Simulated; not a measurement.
# A convergence test on CuCl (Nantokite): wavefunction cutoff

How far can the wavefunction cutoff be lowered for the gap of CuCl (Nantokite)?

Program: an electronic-structure code. Level of theory: DFT, PBE, plane waves, PAW; PAW set soft_1. Results are calculated unless marked as measured.

The database entry behind the starting cell differs from later determinations by our own check (0.1 to 0.3 % short, probably kX units), so it need not match the best structure at ambient conditions.

### Step 1. The structure

Symmetry: F-43m, No. 216, cubic system. The conventional cell has a = 5.406 Å, b = 5.406 Å, c = 5.406 Å, α = 90.00°, β = 90.00°, γ = 90.00°. Nearest to Cu lie 4 Cl at 2.34 Å. Nearest to Cl lie 4 Cu at 2.34 Å. Farther neighbours and most contacts between anions are not listed.

The cell and positions come from the Crystallography Open Database and are kept as given unless a step says otherwise.

### Step 2. Wavefunction cutoff: 190 eV

input.yaml reads:

```yaml
crystal:
  lattice:
    - [0.0, 2.70285, 2.70285]
    - [2.70285, 0.0, 2.70285]
    - [2.70285, 2.70285, 0.0]
  atoms:
    - { symbol: Cu, position: [0.0, 0.0, 0.0] }
    - { symbol: Cl, position: [0.25, 0.25, 0.25] }
kpoints:
  mp_grid: { grid: [8, 8, 8] }
  band_path:
    path:
      - [0.0, 0.0, 0.0]
      - [-0.5, -0.5, 0.0]
      - [-0.375, -0.375, 0.25]
      - [-0.375, 0.0, 0.375]
      - [0.0, 0.0, 0.5]
      - [-0.5, -0.25, 0.25]
    npoints: 1
hamiltonian:
  xc: pbe
  pseudopotentials: { kind: paw, paw: { folder: soft_1 } }
scf:
  occupations: { method: fermi_dirac, width: 0.02 }
  n_extra_bands: 4
  max_iter: 80
output:
  eigenvalues: true
  write_density: true
  write_potential: true
  elf: true
  volumetric_format: npy
basis:
  ecutwfc: 190.0
```

The run is started by

```bash
$ dft run input.yaml --threads 3 --pin off --max-ram 92160MiB --backend cuda --events-out ev --progress --plain --runs-dir out --devices 1 --max-vram 13GiB
```

Numbers of over 12 decimals in the logs are rounded to 6 here.

Output:

```text
Warning: basis.ecutwfc = 190 eV is below the records' recommended 420 eV, and the density's cutoff is lower with it unless basis.ecutrho_ratio is high enough to keep the records' density cutoff: compare with a run at a higher cutoff
Warning: basis.ecutrho_ratio 4 (ecutrho = 760 eV, dense FFT grid 18×18×18): the grid does not resolve the core-correction charge of Cu (measure 0.08 e/Å^2.5); warned from 0.08. The energy and each atom's force then go with where the atoms sit on the grid: [figures from the program's tests cut] If this deck is also warned that a cutoff or its ratio is below what is recommended, mend that before anything below. First try basis.xc_grid, which is 1 on this run (the dense grid itself), where it is not refused (2, then 3). Above 1 the core-correction charge is laid on the exchange–correlation grid, and this warning is never given, whether or not the level is enough: [rest of the remark cut]
scf.n_extra_bands = 4 over 13 filled bands (N_el = 26.0): the run solves 17 bands
GPUs: using 1 of 1 available (devices: 1).
Engine: dft, x86_64-unknown-linux-gnu
Pseudopotentials: kind: paw
Pseudopotential: Cu, paw, valence charge 19, recommended cutoff 420 eV (normal), soft_1/Cu.paw
Pseudopotential: Cl, paw, valence charge 7, recommended cutoff 420 eV (normal), soft_1/Cl.paw
Functional definition: PBE
  parameter kappa = 0.804
  parameter beta = 0.066725
  exchange = pbe_x(kappa = kappa, mu = beta*pi^2/3)
  correlation = pbe_c(beta = beta)
device memory: the entry about to start is reckoned to put 0.6 GiB on a device that reports 43.4 GiB free (of which the cap on the GPU budget leaves the run 13.0 GiB)
GPU FFT provider: cuFFT
GPU libraries: cuBLAS 13.8.2, cuFFT 12.4.0, cuSOLVER 12.3.4
Crystal: 2 atoms, lattice volume = 39.491 Å³
Basis set: ecut = 190 eV, 259 PW (Γ)
Bands: 17, of which v1, the nominal top of the filled ones, is band 13 counted from 1 (12 counted from 0)
Symmetry: 24 space group operations
Space group: F-43m (ITA 216), of the structure as read, at distance tolerance 3.4e-5 Å
k-points: 29 of 512 (time reversal used)
Non-local potential: Cu, projectors of the file, l = 0: 3, l = 1: 2, l = 2: 3, l = 3: 1
Non-local potential: Cl, projectors of the file, l = 0: 2, l = 1: 2, l = 2: 1
PAW form: soft (Blöchl's): semilocal exchange-correlation on the pseudo side does not see the compensation charge
PAW one-centre angular grid: Cu, 590 points (default); XC on 64 Gauss nodes
PAW one-centre angular grid: Cl, 110 points (default); XC on 64 Gauss nodes
Initial density: superposition of atomic densities (chi_scale 0.1, normalization cell, long waves kept (reshape's long-wave potential 0.00 eV rms))
Initial wavefunctions: pseudopotential atomic-orbital guess
GPU buffer pool allocated for 5832 grid points (all kernels)
GPU transforms: local potential and band sums: pruned to the plane-wave sphere, on 18×18×18
Functional: x = pbe(κ = 0.804, μ = 0.219515), c = pbe(β = 0.066725)
SCF iter   1: F=—  HF=-7693.893741 eV  |F-HF|=—  |Δ(HF+E_count)|=         —  Δρ=5.31e-2  dr2=1.17e0  ethr=3.10e-3  ⟨swp⟩=5.0  Hψ=2437  notcnv=0
preconditioner: auto → none  [insulator: Δε(μ)=1.800 eV  Ē_g=11.460 eV  σ=0.020 eV  W_gap=1.00  n_scr=14 (ndim 8)  ℏωp=25.1 eV  f_vac=0.118  D(μ)=0.00/eV (n_scr^D=0)  ε∞_Penn≈5.8]
SCF iter   2: F=—  HF=-7692.653140 eV  |F-HF|=—  |Δ(HF+E_count)|=    1.24e0  Δρ=2.46e-2  dr2=2.54e-1  ethr=3.10e-3  ⟨swp⟩=3.6  Hψ=1230  notcnv=0
SCF iter   3: F=—  HF=-7692.462828 eV  |F-HF|=—  |Δ(HF+E_count)|=   1.90e-1  Δρ=1.48e-2  dr2=5.36e-2  ethr=9.78e-4  ⟨swp⟩=2.0  Hψ=870  notcnv=0
SCF iter   4: F=—  HF=-7692.437819 eV  |F-HF|=—  |Δ(HF+E_count)|=   2.50e-2  Δρ=7.83e-3  dr2=1.37e-2  ethr=2.06e-4  ⟨swp⟩=2.7  Hψ=1205  notcnv=0
SCF iter   5: F=—  HF=-7692.434602 eV  |F-HF|=—  |Δ(HF+E_count)|=   3.22e-3  Δρ=1.15e-3  dr2=3.59e-4  ethr=5.27e-5  ⟨swp⟩=2.0  Hψ=754  notcnv=0
SCF iter   6: F=—  HF=-7692.434618 eV  |F-HF|=—  |Δ(HF+E_count)|=   1.59e-5  Δρ=1.16e-4  dr2=7.34e-6  ethr=1.38e-6  ⟨swp⟩=1.9  Hψ=591  notcnv=0
SCF iter   7: F=—  HF=-7692.434672 eV  |F-HF|=—  |Δ(HF+E_count)|=   5.38e-5  Δρ=1.44e-5  dr2=5.35e-8  ethr=3.85e-10  ⟨swp⟩=2.2  Hψ=1780  notcnv=0
SCF iter   8: F=-7692.434672 eV  HF=-7692.434672 eV  |F-HF|=1.96e-9  |Δ(HF+E_count)|=   1.65e-8  Δρ=2.81e-6  dr2=2.06e-9  ethr=2.06e-10  ⟨swp⟩=1.0  Hψ=1325  notcnv=0
SCF 1 converged in 8 iterations: F = -7692.434672 eV  dr2 = 2.06e-9
[...]
device memory: the entry about to start is reckoned to put 0.6 GiB on a device that reports 43.4 GiB free (of which the cap on the GPU budget leaves the run 13.0 GiB)
NSCF: frozen V_eff on 6 k-points
SCF converged after 8 iterations
Free energy (F): -7692.434672 eV
Harris-Foulkes:  -7692.434672 eV  (|F-HF|=1.96e-9)
Internal energy: -7692.434672 eV  (E = F + TS)
E sigma→0 (E₀):  -7692.434672 eV
Fermi energy:    7.117879 eV
--- Per-component energies (eV) ---
  E_band       = -545.927137
  E_kinetic    = 430.927019
  E_local      = -6347.056110  (includes V_loc(G=0)·N_el)
  E_nonlocal   = 996.864363
  E_hartree    = 2730.764001
  E_xc         = -174.647455
  E_vxc        = -203.152337  (∫ρ·V_xc dr)
  E_paw        = -2541.459301  (= ΣΔE_a)
  E_vpaw       = -885.006616  (= ΣTr[D̂ρ^β])
  E_aug_tail   = -0.027349  (compensation charges beyond the density's cutoff)
  E_ewald      = -2787.799838
  E_smearing   = -0.000000  (= −TS)
  E_closure    = 0.000000  (closes the sum)
  Σ components = -7692.434672   (vs F -7692.434672, Δ=0.00e0)
--- Band table (eV; the first three rows and the last of 29) ---
  k-point 0: bands = [... 9 lower, 4.4911, 6.0135, 6.0135, 6.0135, 8.0425, 14.3496, 14.3496, 14.3496]
  k-point 1: bands = [... 9 lower, 4.6769, 5.8608, 6.0135, 6.0135, 8.7236, 14.1085, 14.5877, 14.5877]
  k-point 2: bands = [... 9 lower, 4.6274, 5.3279, 5.9285, 5.9285, 9.8119, 13.6035, 14.8983, 14.8983]
  k-point 28: bands = [... 9 lower, 4.7732, 4.8168, 5.0971, 5.5155, 12.2959, 13.0697, 15.0643, 15.1602]
```

Elapsed: 6.1 s, on 1 × NVIDIA H100 80GB HBM3 (shared by 6 runs) with 3 threads of AMD EPYC 7R13 (Zen 3), shared host; peak memory 0.88 GiB; 3 s of CPU time.

Numbers from this step:

- gap: 1.899 eV
- valence top at: k = (0.000, 0.125, -0.125)
- conduction bottom at: Γ
- least direct gap: 2.029 eV

The gap is indirect, with the least direct gap 0.13 eV higher.

### Step 3. Wavefunction cutoff: 290 eV

input.yaml, as its differences from that of step 2:

```diff
@@ -23,3 +23,3 @@
 scf:
-  occupations: { method: fermi_dirac, width: 0.02 }
+  occupations: { method: fixed }
   n_extra_bands: 4
@@ -28,7 +28,3 @@
   eigenvalues: true
-  write_density: true
-  write_potential: true
-  elf: true
-  volumetric_format: npy
 basis:
-  ecutwfc: 190.0
+  ecutwfc: 290.0
```

Output:

```text
[...]
GPUs: using 1 of 1 available (devices: 1).
[...]
GPU FFT provider: cuFFT
GPU libraries: cuBLAS 13.8.2, cuFFT 12.4.0, cuSOLVER 12.3.4
Crystal: 2 atoms, lattice volume = 39.491 Å³
Basis set: ecut = 290 eV, 459 PW (Γ)
Bands: 17, of which v1, the nominal top of the filled ones, is band 13 counted from 1 (12 counted from 0)
Symmetry: 24 space group operations
[...]
E sigma→0 (E₀):  -7705.241733 eV
Fermi energy:    7.235966 eV
[...]
--- Band table (eV; the first three rows and the last of 29) ---
  k-point 0: bands = [... 9 lower, 5.7421, 7.2360, 7.2360, 7.2360, 7.8463, 13.9929, 13.9929, 13.9929]
  k-point 1: bands = [... 9 lower, 5.7334, 6.8671, 7.1660, 7.1660, 8.5059, 13.6517, 14.1979, 14.1979]
  k-point 2: bands = [... 9 lower, 5.7337, 6.3951, 6.9810, 6.9810, 9.5093, 13.3279, 14.4934, 14.4934]
  k-point 28: bands = [... 9 lower, 5.6508, 5.9159, 6.1122, 6.4442, 12.3260, 12.5307, 14.7181, 15.0620]
[key lines of the parts left out:]
SCF converged after 9 iterations
Free energy (F): -7705.241733 eV
```

Wall time 6.8 s (1 × NVIDIA H100 80GB HBM3 (shared by 6 runs) with 3 threads); peak memory 0.88 GiB; 3 s of CPU time.

Numbers from this step:

| Item | Value |
| --- | --- |
| gap | 0.6104 eV |
| valence top at | Γ |
| conduction bottom at | Γ |
| least direct gap | 0.6104 eV |

The gap is 0.610 eV, −1.289 eV from the run before at this level.

### Step 4. Wavefunction cutoff: 420 eV (the default)

input.yaml, the sections that differ from step 3:

```yaml
kpoints:
  mp_grid: { grid: [8, 8, 8] }
  band_path:
    path:
      - [[0.0, 0.0, 0.0], [-0.5, -0.5, 0.0], [-0.375, -0.375, 0.25]]
      - [[-0.375, 0.0, 0.375], [0.0, 0.0, 0.0], [0.0, 0.0, 0.5], [-0.5, -0.25, 0.25], [-0.5, -0.5, 0.0]]
    npoints: 10
scf:
  occupations: { method: fermi_dirac, width: 0.02 }
  n_extra_bands: 4
output:
  eigenvalues: true
  write_density: true
  write_potential: true
  elf: true
  volumetric_format: npy
# crystal, hamiltonian: as in step 3
# basis: removed
```

Output:

```text
[...]
GPUs: using 1 of 1 available (devices: 1).
[...]
GPU FFT provider: cuFFT
GPU libraries: cuBLAS 13.8.2, cuFFT 12.4.0, cuSOLVER 12.3.4
Crystal: 2 atoms, lattice volume = 39.491 Å³
Basis set: ecut = 420 eV, 749 PW (Γ)
Bands: 17, of which v1, the nominal top of the filled ones, is band 13 counted from 1 (12 counted from 0)
Symmetry: 24 space group operations
[...]
E sigma→0 (E₀):  -7705.438248 eV
Fermi energy:    7.576662 eV
[...]
--- Band table (eV; the first three rows and the last of 29) ---
  k-point 0: bands = [... 9 lower, 5.7970, 7.2934, 7.2934, 7.2934, 7.8351, 13.9404, 13.9404, 13.9404]
  k-point 1: bands = [... 9 lower, 5.7880, 6.9217, 7.2202, 7.2202, 8.4989, 13.6083, 14.1394, 14.1394]
  k-point 2: bands = [... 9 lower, 5.7887, 6.4517, 7.0365, 7.0365, 9.4948, 13.3035, 14.4425, 14.4425]
  k-point 28: bands = [... 9 lower, 5.7048, 5.9724, 6.1718, 6.5042, 12.3308, 12.4976, 14.6883, 15.0641]
[key lines of the parts left out:]
SCF converged after 10 iterations
Free energy (F): -7705.438248 eV
```

Elapsed: 5.5 s, on 1 × NVIDIA H100 80GB HBM3 (shared by 6 runs) with 3 threads; peak memory 0.9 GiB; 3 s of CPU time.

This step gave:

```yaml
gap: 0.5417 eV
valence_top_at: Γ
conduction_bottom_at: Γ
least_direct_gap: 0.5417 eV
```

The gap is 0.542 eV, −0.069 eV from the run before at this level.

### Step 5. Wavefunction cutoff: 630 eV

input.yaml, the sections that differ from step 4:

```yaml
kpoints:
  mp_grid: { grid: [8, 8, 8] }
  band_path:
    path:
      - [0.0, 0.0, 0.0]
      - [-0.5, -0.5, 0.0]
      - [-0.375, -0.375, 0.25]
      - [-0.375, 0.0, 0.375]
      - [0.0, 0.0, 0.5]
      - [-0.5, -0.25, 0.25]
    npoints: 1
scf:
  occupations: { method: fixed }
  n_extra_bands: 4
  max_iter: 80
basis:
  ecutwfc: 630.0
# crystal, hamiltonian, output: as in step 4
```

Output:

```text
[...]
GPUs: using 1 of 1 available (devices: 1).
[...]
GPU FFT provider: cuFFT
GPU libraries: cuBLAS 13.8.2, cuFFT 12.4.0, cuSOLVER 12.3.4
Crystal: 2 atoms, lattice volume = 39.491 Å³
Basis set: ecut = 630 eV, 1411 PW (Γ)
Bands: 17, of which v1, the nominal top of the filled ones, is band 13 counted from 1 (12 counted from 0)
Symmetry: 24 space group operations
[...]
E sigma→0 (E₀):  -7705.444719 eV
Fermi energy:    7.286287 eV
[...]
--- Band table (eV; the first three rows and the last of 29) ---
  k-point 0: bands = [... 9 lower, 5.7902, 7.2863, 7.2863, 7.2863, 7.8346, 13.9388, 13.9388, 13.9388]
  k-point 1: bands = [... 9 lower, 5.7813, 6.9151, 7.2131, 7.2131, 8.4979, 13.6070, 14.1379, 14.1379]
  k-point 2: bands = [... 9 lower, 5.7820, 6.4446, 7.0295, 7.0295, 9.4942, 13.3020, 14.4409, 14.4409]
  k-point 28: bands = [... 9 lower, 5.6981, 5.9654, 6.1645, 6.4969, 12.3276, 12.4978, 14.6865, 15.0606]
[key lines of the parts left out:]
SCF converged after 10 iterations
Free energy (F): -7705.444719 eV
```

Wall time 9.7 s (1 × NVIDIA H100 80GB HBM3 (shared by 6 runs) with 3 threads); peak memory 0.89 GiB.

This step gave:

```
gap                  : 0.5483 eV
valence top at       : Γ
conduction bottom at : Γ
least direct gap     : 0.5483 eV
```

The gap is 0.548 eV, +0.007 eV from the run before at this level.

### Step 6. The series

Differences are against the last row; a negative gap means that bands overlap, and a run with a band path holds that path's time. Times are wall times on 1 × NVIDIA H100 80GB HBM3 (shared by 6 runs) with 3 threads of AMD EPYC 7R13 (Zen 3), shared host, good to a factor of about two.

```
wavefunction cutoff  gap (eV)  direct gap (eV)  gap error (eV)  energy error (meV/atom)  irreducible k   time
             190 eV     1.899            2.029          +1.351                  +6505.0             29  6.1 s
             290 eV     0.610            0.610          +0.062                   +101.5             29  6.8 s
             420 eV     0.542            0.542          −0.007                     +3.2             29  5.5 s
             630 eV     0.548            0.548          +0.000                     +0.0             29  9.7 s
```

### Step 7. What came out

```json
{
 "190 eV": "1.899 eV",
 "290 eV": "0.610 eV",
 "420 eV": "0.542 eV",
 "630 eV": "0.548 eV"
}
```

In words: The gap holds to 0.02 eV from 420 eV on. At 190 eV the gap is off by +1.351 eV and the energy by +6505 meV/atom. The runs have no spin polarisation. For a closed low-spin shell that is the natural state; where a d or f shell is open it is a constraint, and the gap is then not the crystal's own.

[Paths, hosts, dates, memory and timing lines, banners, echoed tables and standing remarks are left out of the program output.]

[Logs are printed without paths, hosts, clocks, repeated set-up lines and the standing remarks that a program may print on its own settings, such as how far it seeks lower states.]

[Runs of the session that timed out or met a known fault of the program may be left out.]

[Cells called generated may have been cut or substituted from an entry of the Crystallography Open Database or the Materials Project.]

[Hosts, paths, dates, database ids (printed as entryN), source tags and the programs' standing remarks are cut or masked in the printed files.]
